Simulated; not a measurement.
# N_C-V_Si (0) in a 64-atom cell of SiC (F-43m)

How does the lattice of SiC (F-43m) respond to N_C-V_Si at charge 0, and which states lie at the filling edge? The model is a cell of 64 host atoms with 1 site emptied and 1 N put on a site of the host.

Program: an electronic-structure code. Level of theory: plane-wave PAW DFT, r2SCAN; relaxation and single points of a defect supercell. Results are calculated unless marked as measured.

### 1. The structure

The cell holds 63 atoms: 31 Si, 31 C and 1 N. Its edges and angles: a = 8.713 Å, b = 8.713 Å, c = 8.713 Å, α = 90.0°, β = 90.0°, γ = 90.0°. It derives from SiC (space group F-43m). Nearest the centre at fractional (0.438, 0.438, 0.438): N8 at 0.94 Å, C46 at 2.37 Å, C53 at 2.37 Å, C31 at 2.37 Å, Si19 at 2.37 Å, Si34 at 2.37 Å, Si12 at 2.37 Å, C15 at 3.22 Å.

Known beforehand: the electronic dielectric constant, 7.06, and the static one, 10.43, computed on the host (DFPT, PBEsol, on the r2SCAN cell), and a cell off the functional's own equilibrium shifts the ionic part.

The cell's shortest repeat is 8.7 Å.

The run is spin-polarised, with the moment locked to 1 μB.

### 2. Geometry, r2SCAN

Each atom starts 0.05 Å or so off its site in a random direction: a symmetric start keeps its symmetry, and would miss off-centre moves and Jahn–Teller distortions. Forces are taken at the zone centre alone. The electron count is odd, so at least one spin is unpaired; this run locks the moment at 1 μB.

The input, q0_M1.relax_smeared/input.yaml:

```yaml
crystal:
  lattice:
    - [8.71259865, 0.0, 0.0]
    - [0.0, 0.0, -8.71259865]
    - [0.0, 8.71259865, 0.0]
  atoms:
    - { symbol: Si, position: [0.0, 0.0, 0.0] }
    - { symbol: Si, position: [0.0, 0.25, 0.25] }
    - { symbol: Si, position: [0.25, 0.0, 0.25] }
    - { symbol: Si, position: [0.25, 0.25, 0.0] }
    - { symbol: C, position: [0.125, 0.125, 0.375] }
    - { symbol: C, position: [0.125, 0.375, 0.125] }
    - { symbol: C, position: [0.375, 0.125, 0.125] }
    - { symbol: "N", position: [0.375, 0.375, 0.375] }
    - { symbol: Si, position: [0.0, 0.0, 0.5] }
    - { symbol: Si, position: [0.0, 0.25, 0.75] }
    - { symbol: Si, position: [0.25, 0.0, 0.75] }
    - { symbol: Si, position: [0.25, 0.25, 0.5] }
    - { symbol: C, position: [0.125, 0.125, 0.875] }
    - { symbol: C, position: [0.125, 0.375, 0.625] }
    - { symbol: C, position: [0.375, 0.125, 0.625] }
    - { symbol: C, position: [0.375, 0.375, 0.875] }
    - { symbol: Si, position: [0.0, 0.5, 0.0] }
    - { symbol: Si, position: [0.0, 0.75, 0.25] }
    - { symbol: Si, position: [0.25, 0.5, 0.25] }
    - { symbol: Si, position: [0.25, 0.75, 0.0] }
    - { symbol: C, position: [0.125, 0.625, 0.375] }
    - { symbol: C, position: [0.125, 0.875, 0.125] }
    - { symbol: C, position: [0.375, 0.625, 0.125] }
    - { symbol: C, position: [0.375, 0.875, 0.375] }
    - { symbol: Si, position: [0.0, 0.5, 0.5] }
    - { symbol: Si, position: [0.0, 0.75, 0.75] }
    - { symbol: Si, position: [0.25, 0.5, 0.75] }
    - { symbol: Si, position: [0.25, 0.75, 0.5] }
    - { symbol: C, position: [0.125, 0.625, 0.875] }
    - { symbol: C, position: [0.125, 0.875, 0.625] }
    - { symbol: C, position: [0.375, 0.625, 0.625] }
    - { symbol: C, position: [0.375, 0.875, 0.875] }
    - { symbol: Si, position: [0.5, 0.0, 0.0] }
    - { symbol: Si, position: [0.5, 0.25, 0.25] }
    - { symbol: Si, position: [0.75, 0.0, 0.25] }
    - { symbol: Si, position: [0.75, 0.25, 0.0] }
    - { symbol: C, position: [0.625, 0.125, 0.375] }
    - { symbol: C, position: [0.625, 0.375, 0.125] }
    - { symbol: C, position: [0.875, 0.125, 0.125] }
    - { symbol: C, position: [0.875, 0.375, 0.375] }
    - { symbol: Si, position: [0.5, 0.0, 0.5] }
    - { symbol: Si, position: [0.5, 0.25, 0.75] }
    - { symbol: Si, position: [0.75, 0.0, 0.75] }
    - { symbol: Si, position: [0.75, 0.25, 0.5] }
    - { symbol: C, position: [0.625, 0.125, 0.875] }
    - { symbol: C, position: [0.625, 0.375, 0.625] }
    - { symbol: C, position: [0.875, 0.125, 0.625] }
    - { symbol: C, position: [0.875, 0.375, 0.875] }
    - { symbol: Si, position: [0.5, 0.5, 0.0] }
    - { symbol: Si, position: [0.5, 0.75, 0.25] }
    - { symbol: Si, position: [0.75, 0.5, 0.25] }
    - { symbol: Si, position: [0.75, 0.75, 0.0] }
    - { symbol: C, position: [0.625, 0.625, 0.375] }
    - { symbol: C, position: [0.625, 0.875, 0.125] }
    - { symbol: C, position: [0.875, 0.625, 0.125] }
    - { symbol: C, position: [0.875, 0.875, 0.375] }
    - { symbol: Si, position: [0.5, 0.75, 0.75] }
    - { symbol: Si, position: [0.75, 0.5, 0.75] }
    - { symbol: Si, position: [0.75, 0.75, 0.5] }
    - { symbol: C, position: [0.625, 0.625, 0.875] }
    - { symbol: C, position: [0.625, 0.875, 0.625] }
    - { symbol: C, position: [0.875, 0.625, 0.625] }
    - { symbol: C, position: [0.875, 0.875, 0.875] }
  host:
    repeats: [2, 2, 2]
    atoms:
      - { symbol: Si, position: [0.0, 0.0, 0.0] }
      - { symbol: Si, position: [0.0, 0.5, 0.5] }
      # ... 6 more atoms of the perfect host
basis:
  ecutwfc: 500
  xc_grid: 2
hamiltonian:
  xc: r2scan
kpoints:
  mp_grid: { grid: [1, 1, 1] }
magnetization:
  spin_polarized: true
  initial_magnetization: 1
  spin_locking: { lock_magnetization: hard }
scf:
  occupations: { method: fermi_dirac, width: 0.01 }
  max_iter: 100
output:
  forces: true
  charged_corrections:
    epsilon: 7.06
    static_epsilon: 10.43
    defect_position: [0.4375, 0.4375, 0.4375]
relax:
  f_tol: 0.01
  max_steps: 80
  random_displacement: { amplitude: 0.05, seed: 9487 }
checkpoint:
  write: "../q0_M1.relax_smeared.run"
  compress: false
  write_wavefunctions: true
  write_every: 100000
```

On the command line:

```sh
dft run input.yaml --threads 4 --pin off --max-ram 9420MiB --backend cpu --events-out ev --progress --plain --runs-dir out
```

Numbers of over 12 decimals in the logs are rounded to 6 here.

The log of the run:

```text
[... repeated set-up lines and file paths are left out, and long positions are rounded to six places ...]
Warning: This run holds its total moment fixed (magnetization.spin_locking.lock_magnetization: hard) and mixes its density by anderson or broyden (scf.mixing.algorithm, typed or taken by auto). [...]
Engine: dft, aarch64-unknown-linux-gnu
Pseudopotentials: kind: paw
Pseudopotential: Si, paw, valence charge 4, recommended cutoff 500 eV (meta_gga), Si.paw
Pseudopotential: C, paw, valence charge 4, recommended cutoff 500 eV (meta_gga), C.paw
Pseudopotential: N, paw, valence charge 5, recommended cutoff 500 eV (meta_gga), N.paw
Functional definition: r2SCAN
  parameter k0 = 0.174
  parameter k1 = 0.065
  parameter a1 = 4.9479
  exchange = r2scan_x(k0 = k0, k1 = k1, a1 = a1)
  correlation = r2scan_c
Crystal: 63 atoms, lattice volume = 661.368 Å³
Basis set: ecut = 500 eV, 16831 PW (Γ), exchange–correlation on 128×128×128 points (8 copies of the dense FFT grid, shifted against one another)
Bands: 190, of which v1, the nominal top of the filled ones, is band 127 counted from 1 (126 counted from 0)
Symmetry: 1 space group operations
k-points: 1
Non-local potential: Si, projectors of the file, l = 0: 2, l = 1: 2, l = 2: 2
Non-local potential: C, projectors of the file, l = 0: 2, l = 1: 2, l = 2: 1
Non-local potential: N, projectors of the file, l = 0: 2, l = 1: 2, l = 2: 1
PAW form: soft (Blöchl's): semilocal exchange-correlation on the pseudo side does not see the compensation charge
PAW frozen core: Si, regenerated for the run's functional (the file was generated under x = pbe(κ = 0.804, μ = 0.219515), c = pbe(β = 0.066725))
PAW frozen core: C, regenerated for the run's functional (the file was generated under x = pbe(κ = 0.804, μ = 0.219515), c = pbe(β = 0.066725))
PAW frozen core: N, regenerated for the run's functional (the file was generated under x = pbe(κ = 0.804, μ = 0.219515), c = pbe(β = 0.066725))
PAW one-centre angular grid: Si, 302 points (default); XC on 160 Gauss nodes
PAW one-centre angular grid: C, 302 points (default); XC on 239 of its mesh's 2573 points in the sphere
PAW one-centre angular grid: N, 302 points (default); XC on 160 Gauss nodes
Initial density: superposition of atomic densities (chi_scale 0.1, normalization cell, long waves kept (reshape's long-wave potential 0.29 eV rms))
Starting moments: Σ|m| = 1 μB on 63 of 63 sites
Initial wavefunctions: pseudopotential atomic-orbital guess
Functional: x = r2scan, c = r2scan; τ floored in thin density (d = 2e-4 eV/Å³)
SCF iter   1: F=—  HF=-28049.482927 eV  |F-HF|=—  |Δ(HF+E_count)|=         —  Δρ=7.56e-2 (↑7.56e-2 ↓7.50e-2)  dr2=2.01e2  dr2_τ=4.82e0  dr2_m=1.91e-1  M=1.000 μB ∫|m|=1.015 μB  β_m=1.20  ethr=3.10e-3  ⟨swp⟩=6.0  Hψ=1742  notcnv=0  defer=60
preconditioner: auto → Resta (q_TF=auto, 2.325 Å⁻¹)  ε∞=3.9  [insulator: Δε(μ)=0.095 eV  Ē_g=13.472 eV  σ=0.010 eV  W_gap=0.98  n_scr=146 (ndim 8)  ℏωp=23.0 eV  f_vac=0.000  D(μ)=1.69/eV (n_scr^D=0)  ε∞_Penn≈3.9]
spin=Collinear: Resta preconditioning applied to the charge; magnetization (m = ρ↑ − ρ↓) channel mixes plain (no charge-response kernel on spin).
SCF iter   2: F=—  HF=-28016.657173 eV  |F-HF|=—  |Δ(HF+E_count)|=    3.28e1  Δρ=4.41e-2 (↑4.41e-2 ↓4.40e-2)  dr2=6.11e1  dr2_τ=7.13e-1  dr2_m=1.16e-2  M=1.000 μB ∫|m|=1.205 μB  β_m=1.20  ethr=3.10e-3  ⟨swp⟩=3.0  Hψ=718  notcnv=0  defer=114  κ⁻¹=1.0e0(r=1)
SCF iter   3: F=—  HF=-28006.163555 eV  |F-HF|=—  |Δ(HF+E_count)|=    1.05e1  Δρ=2.31e-2 (↑2.31e-2 ↓2.30e-2)  dr2=1.43e1  dr2_τ=1.62e-1  dr2_m=1.58e-2  M=1.000 μB ∫|m|=1.511 μB  β_m=1.20  ethr=3.10e-3  ⟨swp⟩=3.0  Hψ=707  notcnv=0  defer=114  κ⁻¹=2.0e-1(r=2)
SCF iter   4: F=—  HF=-28005.514520 eV  |F-HF|=—  |Δ(HF+E_count)|=   6.49e-1  Δρ=1.22e-2 (↑1.22e-2 ↓1.21e-2)  dr2=2.38e0  dr2_τ=1.90e-2  dr2_m=5.94e-2  M=1.000 μB ∫|m|=2.381 μB  β_m=1.20  ethr=3.10e-3  ⟨swp⟩=2.0  Hψ=532  notcnv=0  defer=114  κ⁻¹=8.4e-3(r=3)
SCF iter   5: F=—  HF=-28005.906532 eV  |F-HF|=—  |Δ(HF+E_count)|=   3.92e-1  Δρ=6.74e-3 (↑6.72e-3 ↓6.74e-3)  dr2=7.23e-1  dr2_τ=4.59e-3  dr2_m=2.42e-3  M=1.000 μB ∫|m|=2.864 μB  β_m=1.20  ethr=9.40e-4  ⟨swp⟩=3.0  Hψ=666  notcnv=0  defer=114  κ⁻¹=3.7e-3(r=4)
SCF iter   6: F=—  HF=-28006.002974 eV  |F-HF|=—  |Δ(HF+E_count)|=   9.64e-2  Δρ=2.69e-3 (↑2.67e-3 ↓2.69e-3)  dr2=1.16e-1  dr2_τ=1.89e-3  dr2_m=1.56e-2  M=1.000 μB ∫|m|=3.022 μB  β_m=1.20  ethr=2.86e-4  ⟨swp⟩=3.5  Hψ=507  notcnv=0  defer=114  κ⁻¹=5.2e-4(r=5)
SCF iter   7: F=—  HF=-28006.055968 eV  |F-HF|=—  |Δ(HF+E_count)|=   5.30e-2  Δρ=7.26e-4 (↑7.26e-4 ↓7.23e-4)  dr2=9.74e-3  dr2_τ=1.16e-4  dr2_m=4.48e-4  M=1.000 μB ∫|m|=2.876 μB  β_m=1.20  ethr=4.57e-5  ⟨swp⟩=4.0  Hψ=634  notcnv=0  defer=114  κ⁻¹=1.3e-4(r=6)
SCF iter   8: F=—  HF=-28006.058494 eV  |F-HF|=—  |Δ(HF+E_count)|=   2.53e-3  Δρ=4.69e-4 (↑4.58e-4 ↓4.69e-4)  dr2=3.40e-3  dr2_τ=2.90e-5  dr2_m=3.06e-5  M=1.000 μB ∫|m|=2.880 μB  β_m=1.20  ethr=3.85e-6  ⟨swp⟩=2.5  Hψ=573  notcnv=0  defer=118  κ⁻¹=1.4e-5(r=7)
SCF iter   9: F=—  HF=-28006.059119 eV  |F-HF|=—  |Δ(HF+E_count)|=   6.25e-4  Δρ=2.43e-4 (↑2.37e-4 ↓2.43e-4)  dr2=9.07e-4  dr2_τ=8.97e-6  dr2_m=1.89e-5  M=1.000 μB ∫|m|=2.881 μB  β_m=1.20  ethr=1.34e-6  ⟨swp⟩=2.0  Hψ=522  notcnv=0  defer=118  κ⁻¹=2.6e-6(r=8)
SCF iter  10: F=—  HF=-28006.060179 eV  |F-HF|=—  |Δ(HF+E_count)|=   1.06e-3  Δρ=8.63e-5 (↑8.63e-5 ↓8.49e-5)  dr2=1.45e-4  dr2_τ=9.58e-7  dr2_m=9.26e-7  M=1.000 μB ∫|m|=2.884 μB  β_m=1.20  ethr=3.58e-7  ⟨swp⟩=2.0  Hψ=513  notcnv=0  defer=118  κ⁻¹=2.2e-6(r=8)
SCF iter  11: F=—  HF=-28006.060229 eV  |F-HF|=—  |Δ(HF+E_count)|=   4.98e-5  Δρ=3.04e-5 (↑2.73e-5 ↓3.04e-5)  dr2=1.74e-5  dr2_τ=1.69e-7  dr2_m=4.16e-7  M=1.000 μB ∫|m|=2.883 μB  β_m=1.20  ethr=5.72e-8  ⟨swp⟩=2.0  Hψ=513  notcnv=0  defer=118  κ⁻¹=1.7e-6(r=8)
SCF iter  12: F=—  HF=-28006.060232 eV  |F-HF|=—  |Δ(HF+E_count)|=   2.72e-6  Δρ=1.30e-5 (↑1.30e-5 ↓1.21e-5)  dr2=2.91e-6  dr2_τ=2.08e-8  dr2_m=7.03e-8  M=1.000 μB ∫|m|=2.882 μB  β_m=1.20  ethr=6.89e-9  ⟨swp⟩=2.0  Hψ=498  notcnv=0  defer=118  κ⁻¹=1.2e-6(r=8)
SCF iter  13: F=-28006.060231 eV  HF=-28006.060231 eV  |F-HF|=9.52e-8  |Δ(HF+E_count)|=   6.60e-7  Δρ=6.75e-6 (↑6.58e-6 ↓6.75e-6)  dr2=8.33e-7  dr2_τ=6.47e-9  dr2_m=1.34e-8  M=1.000 μB ∫|m|=2.882 μB  ethr=9.88e-10  ⟨swp⟩=3.5  Hψ=895  notcnv=0
SCF 1 converged in 13 iterations: F = -28006.060231 eV  dr2 = 8.33e-7
  greatest PAW one-centre occupation: 0.794 electrons in one spin orbital (limit 2), on the N atom at site 7 (counted from 0), in its partial waves of l = 0
relax step   1: F+E_penalty+E_count = -28006.06023081 eV  Δ(F+E_penalty+E_count) = +0.000e0 eV  max|allowed force component| = 2.060e0 eV/Å  Δτ_max = 0.0000 Å  (13 SCF iters, dr2 threshold 2.50e-6 eV, accepted)
[... the SCF cycles and remarks between the steps are left out from here to the last step ...]
relax step   2: F+E_penalty+E_count = -28008.34999988 eV  Δ(F+E_penalty+E_count) = -2.290e0 eV  max|allowed force component| = 1.259e0 eV/Å  Δτ_max = 0.1951 Å  (8 SCF iters, dr2 threshold 1.00e-4 eV, accepted)
relax step   3: F+E_penalty+E_count = -28009.06157585 eV  Δ(F+E_penalty+E_count) = -7.116e-1 eV  max|allowed force component| = 7.850e-2 eV/Å  Δτ_max = 0.0998 Å  (7 SCF iters, dr2 threshold 9.91e-5 eV, accepted)
relax step   4: F+E_penalty+E_count = -28009.06264905 eV  Δ(F+E_penalty+E_count) = -1.073e-3 eV  max|allowed force component| = 6.358e-2 eV/Å  Δτ_max = 0.0146 Å  (8 SCF iters, dr2 threshold 3.85e-7 eV, accepted)
relax step   5: F+E_penalty+E_count = -28009.06450592 eV  Δ(F+E_penalty+E_count) = -1.857e-3 eV  max|allowed force component| = 4.045e-3 eV/Å  Δτ_max = 0.0067 Å  (7 SCF iters, dr2 threshold 2.53e-7 eV, accepted)
iter 1 solved again at ethr=2.75e-11 eV; its pass at ethr=3.10e-3 eV (dr2=6.95e-8 eV) is discarded
SCF iter   1: F=—  HF=-28009.064506 eV  |F-HF|=—  |Δ(HF+E_count)|=         —  Δρ=1.87e-6 (↑1.87e-6 ↓1.77e-6)  dr2=6.94e-8  dr2_τ=4.72e-10  dr2_m=6.14e-10  M=1.000 μB ∫|m|=2.920 μB  β_m=1.20  ethr=2.75e-11  ⟨swp⟩=1.0  Hψ=1058  notcnv=0  defer=118
SCF iter   2: F=-28009.064506 eV  HF=-28009.064506 eV  |F-HF|=1.14e-8  |Δ(HF+E_count)|=   1.14e-8  Δρ=1.33e-6 (↑1.33e-6 ↓1.33e-6)  dr2=3.72e-8  dr2_τ=2.23e-10  dr2_m=2.71e-11  M=1.000 μB ∫|m|=2.920 μB  ethr=2.74e-11  ⟨swp⟩=2.5  Hψ=658  notcnv=0
SCF 6 converged in 2 iterations: F = -28009.064506 eV  dr2 = 3.72e-8
relax step   6: F+E_penalty+E_count = -28009.06450593 eV  Δ(F+E_penalty+E_count) = -1.060e-8 eV  max|allowed force component| = 4.025e-3 eV/Å  Δτ_max = 0.0000 Å  (2 SCF iters, accepted)
NSCF: frozen V_eff on 1 k-points
the band table was solved once a step of the walk had ended and its energy, with any forces and stress, was formed, with the checks that follow a solve (2080 applications of the Hamiltonian). They found nothing against the state; [...]
iter 1 solved again at ethr=1.48e-11 eV; its pass at ethr=3.10e-3 eV (dr2=3.73e-8 eV) is discarded
SCF iter   1: F=—  HF=-28009.064506 eV  |F-HF|=—  |Δ(HF+E_count)|=         —  Δρ=1.33e-6 (↑1.33e-6 ↓1.33e-6)  dr2=3.72e-8  dr2_τ=2.23e-10  dr2_m=2.71e-11  M=1.000 μB ∫|m|=2.920 μB  β_m=1.20  ethr=1.48e-11  ⟨swp⟩=1.0  Hψ=1058  notcnv=0
SCF iter   2: F=-28009.064506 eV  HF=-28009.064506 eV  |F-HF|=8.73e-9  |Δ(HF+E_count)|=   7.03e-9  Δρ=1.01e-6 (↑1.00e-6 ↓1.01e-6)  dr2=2.13e-8  dr2_τ=1.24e-10  dr2_m=4.37e-12  M=1.000 μB ∫|m|=2.920 μB  ethr=1.47e-11  ⟨swp⟩=2.0  Hψ=641  notcnv=0
SCF 7 converged in 2 iterations: F = -28009.064506 eV  dr2 = 2.13e-8
NSCF: frozen V_eff on 1 k-points
the band table was solved once a step of the walk had ended and its energy, with any forces and stress, was formed, with the checks that follow a solve (1449 applications of the Hamiltonian). They found nothing against the state; [...]
SCF converged after 2 iterations
Stability not checked: this state was not tested for a lower state beside it, because the mixer in use, unlike msr1, does not test its closes by its own steps (another_mixer; see scf.mixing.algorithm and scf.lower_state_search)
Magnetization: 1.0000 μB (127.0000 up, 126.0000 down)
Absolute magnetization: 2.9264 μB (∫|ρ↑−ρ↓|, with the PAW one-centre terms)
Spin contamination: 0.7548 ħ² per cell (⟨S²⟩ above its minimum at these occupations)
Per-site moments (μB) at R_I (Å): [(-7.489105909627327e-6, 0.776375), (-2.277093105078131e-5, 0.776841), (-2.2769299457409595e-5, 0.776799), [... 60 left out ...]
Free energy (F): -28009.064506 eV
Harris-Foulkes:  -28009.064506 eV  (|F-HF|=8.73e-9)
Internal energy: -28009.064506 eV  (E = F + TS)
E sigma→0 (E₀):  -28009.064506 eV
Fermi energy:    9.868887 (↑ 9.987481, ↓ 9.811054) eV
--- Per-component energies (eV) ---
  E_band       = 728.566734
  E_kinetic    = 4358.839550
  E_local      = -3687.655854  (includes V_loc(G=0)·N_el)
  E_nonlocal   = 1604.019472
  E_hartree    = 1169.754600
  E_xc         = -3199.242926
  E_vxc        = -3758.182622  (∫ρ·V_xc dr)
  E_paw        = -19359.522498  (= ΣΔE_a)
  E_vpaw       = -305.279456  (= ΣTr[D̂ρ^β])
  E_aug_tail   = 0.000274  (compensation charges beyond the density's cutoff)
  E_vtau       = 177.315861  (kinetic-family band-sum trace: ∫τ·v_τ [+ j·A + Jᵃ·Aᵃ] dr)
  E_ewald      = -8892.090151
  E_core_change = -3.166973  (= ΣΔE_core)
  E_smearing   = -0.000000  (= −TS)
  E_closure    = -0.000000  (closes the sum)
  Σ components = -28009.064506   (vs F -28009.064506, Δ=0.00e0)
--- Forces (eV/Å), atoms counted from 1 ---
  atom   1  Si     0.00034132     0.00099403    -0.00124775
  atom   2  Si     0.00267572     0.00133293     0.00058926
  [... 5 atoms left out ...]
  atom   8  N      0.00054188    -0.00089551    -0.00123188
  [... 3 atoms left out ...]
  atom  12  Si    -0.00041982     0.00024024     0.00031103
  [... 2 atoms left out ...]
  atom  15  C      0.00269498    -0.00114531    -0.00184264
  [... 3 atoms left out ...]
  atom  19  Si    -0.00008973     0.00029395     0.00066210
  [... 11 atoms left out ...]
  atom  31  C     -0.00260887    -0.00000472    -0.00020547
  [... 2 atoms left out ...]
  atom  34  Si     0.00096280     0.00047435     0.00043209
  [... 2 atoms left out ...]
  atom  37  C     -0.00214384     0.00045307    -0.00005666
  [... 8 atoms left out ...]
  atom  46  C      0.00005409     0.00144361     0.00150977
  [... 4 atoms left out ...]
  atom  51  Si    -0.00033610     0.00212804    -0.00101852
  [... 1 atom left out ...]
  atom  53  C      0.00026659    -0.00212917    -0.00017333
  [... 10 atoms left out ...]
  max |Σ_I F_I| component: 2.83e-3 eV/Å
--- Band table (eV) ---
  k-point 0 ↑: bands = ["-7.7131", "-6.8187", "-5.5032", "-5.4922", [... 182 left out ...] "18.5626", "18.5750", "18.6269", "18.6364"]
  k-point 0 ↓: bands = ["-7.6897", "-6.7968", "-5.4876", "-5.4816", [... 182 left out ...] "18.5751", "18.5988", "18.6401", "18.6471"]
--- Relaxed structure (6 steps of the walk, 6 accepted, 0 SCFs on fresh bases) ---
  F+E_penalty+E_count = -28009.06450593 eV   max|allowed force component| = 4.025e-3 eV/Å
  atoms:
    - { symbol: Si, position: [-0.000254, -0.000728, 3.272104314405137e-6] }
    - { symbol: Si, position: [-0.000274, 0.248729, 0.249424] }
    [... 5 atoms left out ...]
    - { symbol: N, position: [0.359047, 0.358574, 0.359521] }
    [... 3 atoms left out ...]
    - { symbol: Si, position: [0.251132, 0.250657, 0.495022] }
    [... 2 atoms left out ...]
    - { symbol: C, position: [0.374560, 0.126525, 0.622355] }
    [... 3 atoms left out ...]
    - { symbol: Si, position: [0.251236, 0.494347, 0.251657] }
    [... 11 atoms left out ...]
    - { symbol: C, position: [0.361508, 0.639839, 0.639520] }
    [... 2 atoms left out ...]
    - { symbol: Si, position: [0.494818, 0.250775, 0.251659] }
    [... 2 atoms left out ...]
    - { symbol: C, position: [0.622281, 0.126580, 0.374866] }
    [... 8 atoms left out ...]
    - { symbol: C, position: [0.640294, 0.361024, 0.639513] }
    [... 4 atoms left out ...]
    - { symbol: Si, position: [0.749644, 0.497157, 0.250757] }
    [... 1 atom left out ...]
    - { symbol: C, position: [0.639338, 0.638879, 0.362877] }
    [... 10 atoms left out ...]
```

It took 71 s on 4 threads of Arm Neoverse V2, shared host; peak memory 1.4 GiB.

The steps of the relaxation:

```
step  energy less that of the first step (eV)  largest force component (eV/Å)
   1                                   0.0000                          2.0601
   2                                  -2.2898                          1.2590
   3                                  -3.0013                          0.0785
   4                                  -3.0024                          0.0636
   5                                  -3.0043                          0.0040
   6                                  -3.0043                          0.0040
```

The atoms that moved most (Å, from the sites as typed, ahead of the random displacement, the mean shift of all atoms taken out):

| atom | dx | dy | dz | length |
| --- | --- | --- | --- | --- |
| N8 | -0.138 | -0.136 | 0.138 | 0.237 |
| C31 | -0.116 | 0.126 | -0.135 | 0.218 |
| C46 | 0.135 | 0.126 | 0.116 | 0.218 |
| C53 | 0.126 | -0.106 | -0.126 | 0.208 |
| Si34 | -0.044 | 0.014 | -0.012 | 0.047 |
| Si19 | 0.012 | 0.014 | 0.044 | 0.047 |
| Si12 | 0.011 | -0.044 | -0.011 | 0.047 |
| C38 | -0.024 | 0.020 | 0.002 | 0.032 |

The largest force component ends at 0.0040 eV/Å, within the tolerance of 0.01 eV/Å. The energy fell by 3.00 eV, counted from the randomly displaced start.

The atoms nearest to the centre after the run:

```
atom  distance (Å)
  N8         1.184
Si19         2.345
Si34         2.349
Si12         2.353
 C53         2.568
 C31         2.578
 C46         2.581
 C23         3.189
 C38         3.192
 C21         3.193
 C14         3.196
 C37         3.198
 C15         3.199
Si50         3.209
Si51         3.211
Si27         3.213
```

[end of part 1 of 3]

[Logs are printed without paths, hosts, clocks, repeated set-up lines and the standing remarks that a program may print on its own settings, such as how far it seeks lower states.]

[Hosts, paths, dates, database ids (printed as entryN), source tags and the programs' standing remarks are cut or masked in the printed files.]

[A defect's name tells the site on which it was built; relaxed atoms can leave that site.]

[For some hosts the program warned that the k-mesh of the response run may be too coarse for force constants and the static dielectric constant; such warnings are not shown here.]
